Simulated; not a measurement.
**MoS2 (model structure): convergence and level of theory in optics**

Aim: to see which settings the spectrum of MoS2 (model structure) depends on, and what each costs. The structure is a model built here, which may or may not match a known phase.

Main program and level: unnamed code; DFT, PBE, plane-wave PAW, default files, scalar-relativistic, independent-particle optical response without local fields.

## Step 1: Starting point

The cell holds 3 atoms: 1 Mo and 2 S. Cell: a = 3.118 Å, b = 3.118 Å, c = 29.929 Å, α = 90.0°, β = 90.0°, γ = 120.0°. All W replaced by Mo in a single layer of WS2. Vacuum lies along c. The height across the vacuum is the one that the program set for its solve, not the one typed.

## Step 2: Relaxation

Spectra hang on bond lengths, so the cell is first brought to its minimum.

This step: DFT, PBE, plane-wave PAW, default files, scalar-relativistic, relaxation.

File input.yaml:

```yaml
crystal:
  lattice:
    - [3.11845161, 0.0, 0.0]
    - [-1.55922581, 2.70065831, 0.0]
    - [0.0, 0.0, 19.125]
  atoms:
    - { symbol: Mo, position: [0.0, 0.0, 0.5] }
    - { symbol: S, position: [0.33333333, 0.66666667, 0.41988193] }
    - { symbol: S, position: [0.33333333, 0.66666667, 0.58011807] }
  periodic: [true, true, false]
kpoints:
  mp_grid: { grid: [10, 10, 1] }
scf:
  occupations: { method: fermi_dirac, width: 0.05 }
hamiltonian:
  xc: pbe
  pseudopotentials: { kind: paw }
output:
  forces: true
  stress: true
relax:
  f_tol: 0.02
  max_steps: 50
  cell: {}
```

Launch:

```bash
dft run input.yaml --threads 4 --pin off --max-ram 8192MiB --backend cpu --events-out ev --progress --plain --runs-dir out
```

Numbers of over 12 decimals in the logs are rounded to 6 here.

Output:

```text
[...]
F+E_penalty+E_count = -6762.81605554 eV   max|allowed force component| = 2.037e-3 eV/Å   (the final SCF, on the basis selected at the relaxed cell)
  cell:  # Å, volume = 262.8787 Å³
    - [3.184682, 2.9480604809676896e-9, 0]
    - [-1.592341, 2.758015, 0]
    - [0, 0, 29.929032]
  atoms:
    - { symbol: Mo, position: [3.7007434429898743e-17, 4.523130833406372e-17, 0.319506] }
    - { symbol: S, position: [0.333333, 0.666667, 0.267297] }
    - { symbol: S, position: [0.333333, 0.666667, 0.371715] }
[key lines of the parts left out:]
SCF converged after 6 iterations
Free energy (F): -6762.816056 eV
Fermi energy:    -5.065411 eV
P = ½ c Tr σ = 0.0036 N/m
```

Elapsed: 8.4 s, on 4 threads of Arm Neoverse V1, shared host; peak memory 0.49 GiB; 30 s of CPU time.

With the open boundary the program solves in a cell lengthened to 29.9 Å along the normal; volumes below are of that cell.

The steps of the relaxation:

| step | energy less that of the first step (eV) | largest force component (eV/Å) | volume (Å³) |
| --- | --- | --- | --- |
| 1 | 0.0000 | 1.0742 | 252.06 |
| 2 | -0.0955 | 0.0869 | 262.36 |
| 3 | -0.0957 | 0.0380 | 263.58 |
| 4 | -0.0960 | 0.0021 | 262.88 |
| 5* | -0.0963 | 0.0020 | 262.88 |

Relaxation steps marked * repeat the geometry before them on a plane-wave basis chosen anew for their cell, so energy and pressure can jump there.

The run keeps the 12 symmetry operations that it works with, so distortions that break them were not tested.

```
cell as run  before  after  change
      a (Å)   3.118  3.185  +2.1 %
      b (Å)   3.118  3.185  +2.1 %
```

The atoms that moved most (Å, along periodic axes as changes of fractional coordinates times the final cell, across vacuum about the mean position):

```
atom     dx     dy      dz  length
  S2  0.000  0.000  -0.030   0.030
  S3  0.000  0.000   0.030   0.030
```

Final coordinates:

```xyz
3
Lattice="3.1847 0.0000 0.0000 -1.5923 2.7580 0.0000 0.0000 0.0000 29.9290" Properties=species:S:1:pos:R:3
Mo    0.0000    0.0000    9.5625
S     0.0000    1.8387    7.9999
S     0.0000    1.8387   11.1251
```

The relaxation ends with a largest force component of 0.0020 eV/Å.

## Step 3: Spectrum

With the density converged, the vertical transitions are summed over the zone.

This step: DFT, PBE, plane-wave PAW, default files, scalar-relativistic, independent-particle optical response without local fields.

File input.yaml:

```yaml
crystal:
  lattice:
    - [3.1846816008, 2.9e-09, 0.0]
    - [-1.5923408029, 2.7580151678, 0.0]
    - [0.0, 0.0, 18.13]
  atoms:
    - { symbol: Mo, position: [0.0, 0.0, 0.5] }
    - { symbol: S, position: [0.3333333333, 0.6666666667, 0.4138133709] }
    - { symbol: S, position: [0.3333333333, 0.6666666667, 0.5861866291] }
kpoints:
  mp_grid: { grid: [10, 10, 1] }
scf:
  occupations: { method: fixed }
hamiltonian:
  xc: pbe
  pseudopotentials: { kind: paw }
output:
  optics:
    e_range: [0, 20]
    de: 0.05
    sigma: 0.1
    nscf_kmesh: { grid: [18, 18, 1] }
    bands: { spectra_wanted_up_to: 20 }
```

Output:

```text
[...]
Crystal: 3 atoms, lattice volume = 159.243 Å³
Basis set: ecut = 420 eV, 3121 PW (Γ)
Bands: 17, of which v1, the nominal top of the filled ones, is band 13 counted from 1 (12 counted from 0)
[...]
k-points: 14 of 100 (time reversal used)
[...]
SCF 1 converged in 9 iterations: F = -6762.816222 eV  dr2 = 3.83e-12
[...]
SCF converged after 9 iterations
Free energy (F): -6762.816222 eV
[...]
Fermi energy:    -0.496572 eV
[...]
(head of the table of spectra)
# eps_inf(xx yy zz) = 6.083850 6.083850 3.509790
# eps_inf_bands = all
# eps_inf_summed_bands(xx yy zz) = 6.071557 6.071557 3.498712
# eps_inf_completed(xx yy zz) = 6.083850 6.083850 3.509790
# k_sum = mesh_cells
# eps2_relative_error = 0.0007
# eps_inf_relative_error = 0.0038
# f_sum_n_eff(xx yy zz) = 20.547076 20.547076 20.711416 of n_electrons = 26.000000
# f_sum_n_eff_momentum_only(xx yy zz) = 22.069872 22.069872 22.143360
# n_bands = 67
# n_bands_set_by = photon_energy
# valid_up_to_ev = 27.024759
# evaluated_top_ev = 90.800000
# all_electron_strengths = true
# band_completion = completed
# lanczos_steps = 7
# wanted_up_to_ev = 20.000000
# change_inside_cells = 0.0011 (estimated)
```

The job ended after 31 s (4 threads; peak memory 1 GiB).

This step gave:

- static polarisability along x: 7.335 Å
- onset (0.5 % absorbance, or the direct gap if higher): 1.675 eV
- strongest absorbance peak: 2.850 eV
- peak absorbance: 29.42 %
- least direct gap on the mesh: 1.675 eV
- bands summed: 67
- spectra valid up to: 27.02 eV
- program's estimate of the k-sum error in Im epsilon: 0.07 %
- electrons in the f-sum: 20.55

The absorbance of the free sheet, E ∥ x or y has structure finer than the step of the table below, so its rows give means over 1 eV, whole bins alone (the curve runs from 0 to 20 eV). Peaks (eV: height): 2.9: 29.4, 4.3: 18.8, 6.2: 16.3, 7.7: 9.86, 10.8: 18.6, 12.2: 14.5.

Table of absorbance of the free sheet, E ∥ x or y by photon energy; means over each step:

```csv
photon energy (eV),"absorbance of the free sheet, E ∥ x or y (%)"
1,8.7e-4
2,4.25
3,18.2
4,16.1
5,14.6
6,14.0
7,8.87
8,5.70
9,7.54
10,12.4
11,15.7
12,12.2
13,10.2
14,8.88
15,7.38
16,5.63
17,3.84
18,3.21
19,2.00
```

## Step 4: Functional LDA

The cell stays as it is, so only the potential changes with the functional.

This step: DFT, LDA, plane-wave PAW, default files, scalar-relativistic, independent-particle optical response without local fields.

input.yaml: that of step 3 with these lines changed.

```diff
@@ -14,3 +14,3 @@
 hamiltonian:
-  xc: pbe
+  xc: lda
   pseudopotentials: { kind: paw }
```

Output:

```text
[...]
Crystal: 3 atoms, lattice volume = 159.243 Å³
Basis set: ecut = 420 eV, 3121 PW (Γ)
Bands: 17, of which v1, the nominal top of the filled ones, is band 13 counted from 1 (12 counted from 0)
[...]
k-points: 14 of 100 (time reversal used)
[...]
SCF 1 converged in 10 iterations: F = -6584.718771 eV  dr2 = 5.46e-12
[...]
SCF converged after 10 iterations
Free energy (F): -6584.718771 eV
[...]
Fermi energy:    -0.734956 eV
[...]
(head of the table of spectra)
# eps_inf(xx yy zz) = 6.174618 6.174618 3.541509
# eps_inf_bands = all
# eps_inf_summed_bands(xx yy zz) = 6.162126 6.162126 3.530176
# eps_inf_completed(xx yy zz) = 6.174618 6.174618 3.541509
# k_sum = mesh_cells
# eps2_relative_error = 0.0007
# eps_inf_relative_error = 0.0038
# f_sum_n_eff(xx yy zz) = 20.506494 20.506494 20.663113 of n_electrons = 26.000000
# f_sum_n_eff_momentum_only(xx yy zz) = 22.156486 22.156486 22.224329
# n_bands = 66
# n_bands_set_by = photon_energy
# valid_up_to_ev = 26.864796
# evaluated_top_ev = 90.000000
# all_electron_strengths = true
# band_completion = completed
# lanczos_steps = 7
# wanted_up_to_ev = 20.000000
# change_inside_cells = 0.0010 (estimated)
```

It took 29 s on 4 threads; peak memory 1 GiB; 1.9 min of CPU time.

Numbers from this step:

- static polarisability along x: 7.466 Å
- onset (0.5 % absorbance, or the direct gap if higher): 1.674 eV
- strongest absorbance peak: 2.828 eV
- peak absorbance: 28.37 %
- least direct gap on the mesh: 1.674 eV
- bands summed: 66
- spectra valid up to: 26.86 eV
- electrons in the f-sum: 20.51

The absorbance of the free sheet has structure finer than the step of the table below, so its rows give means over 1 eV, whole bins alone (the curve runs from 0 to 20 eV). Peaks (eV: height): base run 2.9: 29.4, 4.3: 18.8, 6.2: 16.3, 7.7: 9.86, 10.8: 18.6, 12.2: 14.5; functional LDA 2.9: 28.2, 3.5: 17.0, 4.3: 19.1, 6.2: 16.7, 7.7: 9.81, 10.8: 19.1.

The runs together. The absorbance of the free sheet by photon energy; means over each step:

```csv
photon energy (eV),base run (%),functional LDA (%)
1,8.7e-4,9.2e-4
2,4.25,4.33
3,18.2,19.1
4,16.1,16.1
5,14.6,14.5
6,14.0,14.1
7,8.87,8.99
8,5.70,5.71
9,7.54,8.31
10,12.4,13.0
11,15.7,15.1
12,12.2,11.5
13,10.2,10.0
14,8.88,8.54
15,7.38,7.19
16,5.63,5.52
17,3.84,3.65
18,3.21,3.10
19,2.00,1.93
```

The static polarisability goes from 7.33 to 7.47 Å, the least direct gap hardly moves (1.675 to 1.674 eV), the onset hardly moves (1.675 to 1.674 eV) and the strongest peak goes from 2.85 to 2.83 eV, at about the same cost.

## Step 5: Coarser mesh, 9×9×1

A change of the response mesh tests the sum over the zone.

This step: DFT, PBE, plane-wave PAW, default files, scalar-relativistic, independent-particle optical response without local fields.

input.yaml: that of step 4 with these lines changed.

```diff
@@ -14,3 +14,3 @@
 hamiltonian:
-  xc: lda
+  xc: pbe
   pseudopotentials: { kind: paw }
@@ -21,3 +21,3 @@
     sigma: 0.1
-    nscf_kmesh: { grid: [18, 18, 1] }
+    nscf_kmesh: { grid: [9, 9, 1] }
     bands: { spectra_wanted_up_to: 20 }
```

Output:

```text
[...]
Crystal: 3 atoms, lattice volume = 159.243 Å³
Basis set: ecut = 420 eV, 3121 PW (Γ)
Bands: 17, of which v1, the nominal top of the filled ones, is band 13 counted from 1 (12 counted from 0)
[...]
k-points: 14 of 100 (time reversal used)
[...]
SCF 1 converged in 9 iterations: F = -6762.816222 eV  dr2 = 3.83e-12
[...]
SCF converged after 9 iterations
Free energy (F): -6762.816222 eV
[...]
Fermi energy:    -0.496572 eV
[...]
(head of the table of spectra)
# eps_inf(xx yy zz) = 6.084008 6.084008 3.509864
# eps_inf_bands = all
# eps_inf_summed_bands(xx yy zz) = 6.071674 6.071674 3.498771
# eps_inf_completed(xx yy zz) = 6.084008 6.084008 3.509864
# k_sum = mesh_cells
# eps2_relative_error = 0.0008
# eps_inf_relative_error = 0.0038
# f_sum_n_eff(xx yy zz) = 20.548362 20.548362 20.713318 of n_electrons = 26.000000
# f_sum_n_eff_momentum_only(xx yy zz) = 22.071331 22.071331 22.146102
# n_bands = 67
# n_bands_set_by = photon_energy
# valid_up_to_ev = 27.024175
# evaluated_top_ev = 90.850000
# all_electron_strengths = true
# band_completion = completed
# lanczos_steps = 7
# wanted_up_to_ev = 20.000000
# change_inside_cells = 0.0022 (estimated)
```

Wall time 14 s (4 threads); peak memory 0.81 GiB; 55 s of CPU time.

This step gave:

* static polarisability along x: 7.335 Å
* onset (0.5 % absorbance, or the direct gap if higher): 1.675 eV
* strongest absorbance peak: 2.850 eV
* peak absorbance: 29.42 %
* least direct gap on the mesh: 1.675 eV
* bands summed: 67
* spectra valid up to: 27.02 eV
* program's estimate of the k-sum error in Im epsilon: 0.08 %
* electrons in the f-sum: 20.55

The absorbance of the free sheet has structure finer than the step of the table below, so its rows give means over 1 eV, whole bins alone (the curve runs from 0 to 20 eV). Peaks (eV: height): base run 2.9: 29.4, 4.3: 18.8, 6.2: 16.3, 7.7: 9.86, 10.8: 18.6, 12.2: 14.5; coarser mesh, 9×9×1 2.9: 29.4, 4.3: 18.8, 6.2: 16.3, 7.7: 9.86, 10.8: 18.6, 12.2: 14.5.

The runs together. Table of absorbance of the free sheet by photon energy; means over each step:

```csv
photon energy (eV),base run (%),"coarser mesh, 9×9×1 (%)"
1,8.7e-4,8.7e-4
2,4.25,4.25
3,18.2,18.2
4,16.1,16.1
5,14.6,14.6
6,14.0,14.0
7,8.87,8.87
8,5.70,5.70
9,7.54,7.54
10,12.4,12.4
11,15.7,15.7
12,12.2,12.2
13,10.2,10.2
14,8.88,8.88
15,7.38,7.38
16,5.63,5.63
17,3.84,3.84
18,3.21,3.21
19,2.00,2.00
```

The static polarisability stays at 7.33 Å, the least direct gap stays at 1.68 eV, the onset stays at 1.68 eV and the strongest peak stays at 2.85 eV, in 47 % of the base run's time.

## Step 6: Runs side by side

Times are for 4 threads of Arm Neoverse V1, shared host. Results by setting:

| no. | run | static polarisability along x (Å) | strongest absorbance peak (eV) | onset (0.5 % absorbance, or the direct gap if higher) (eV) | time | memory (GiB) |
| --- | --- | --- | --- | --- | --- | --- |
| 1 | spectrum | 7.335 | 2.850 | 1.675 | 31 s | 1.0 |
| 2 | functional LDA | 7.466 | 2.828 | 1.674 | 29 s | 1.00 |
| 3 | coarser mesh, 9×9×1 | 7.335 | 2.850 | 1.675 | 14 s | 0.81 |

## Step 7: Outcome

```
static polarisability along x                         : 7.33 Å
onset (0.5 % absorbance, or the direct gap if higher) : 1.68 eV
strongest absorbance peak                             : 2.85 eV
peak absorbance                                       : 29.4 %
```

What this shows: The static polarisability moves most in “functional LDA” (+2 %). It changes by under 1 % in “coarser mesh, 9×9×1”. Lines 0.1 eV wide carry a tail of absorption under the direct gap, past the threshold already at 1.58 eV. Across the runs of step 6 the static polarisability along x runs from 7.335 Å (spectrum) to 7.466 Å (functional LDA), while the wall time spans a factor of 2.1. Excitons and phonon-assisted transitions are missing, and so are local fields; PBE gaps are as a rule too small, which pulls the onset down and the polarisability up. In the base run ε includes the program's bounded estimate of what the bands above those summed add. In the base run the cell is 18.1 Å high, and the in-plane polarisability is (ε − 1) times that height over 4π; a run in another cell uses its own height.

[Logs are printed without paths, hosts, clocks, repeated set-up lines and the standing remarks that a program may print on its own settings, such as how far it seeks lower states.]

[Hosts, paths, dates, database ids (printed as entryN), source tags and the programs' standing remarks are cut or masked in the printed files.]
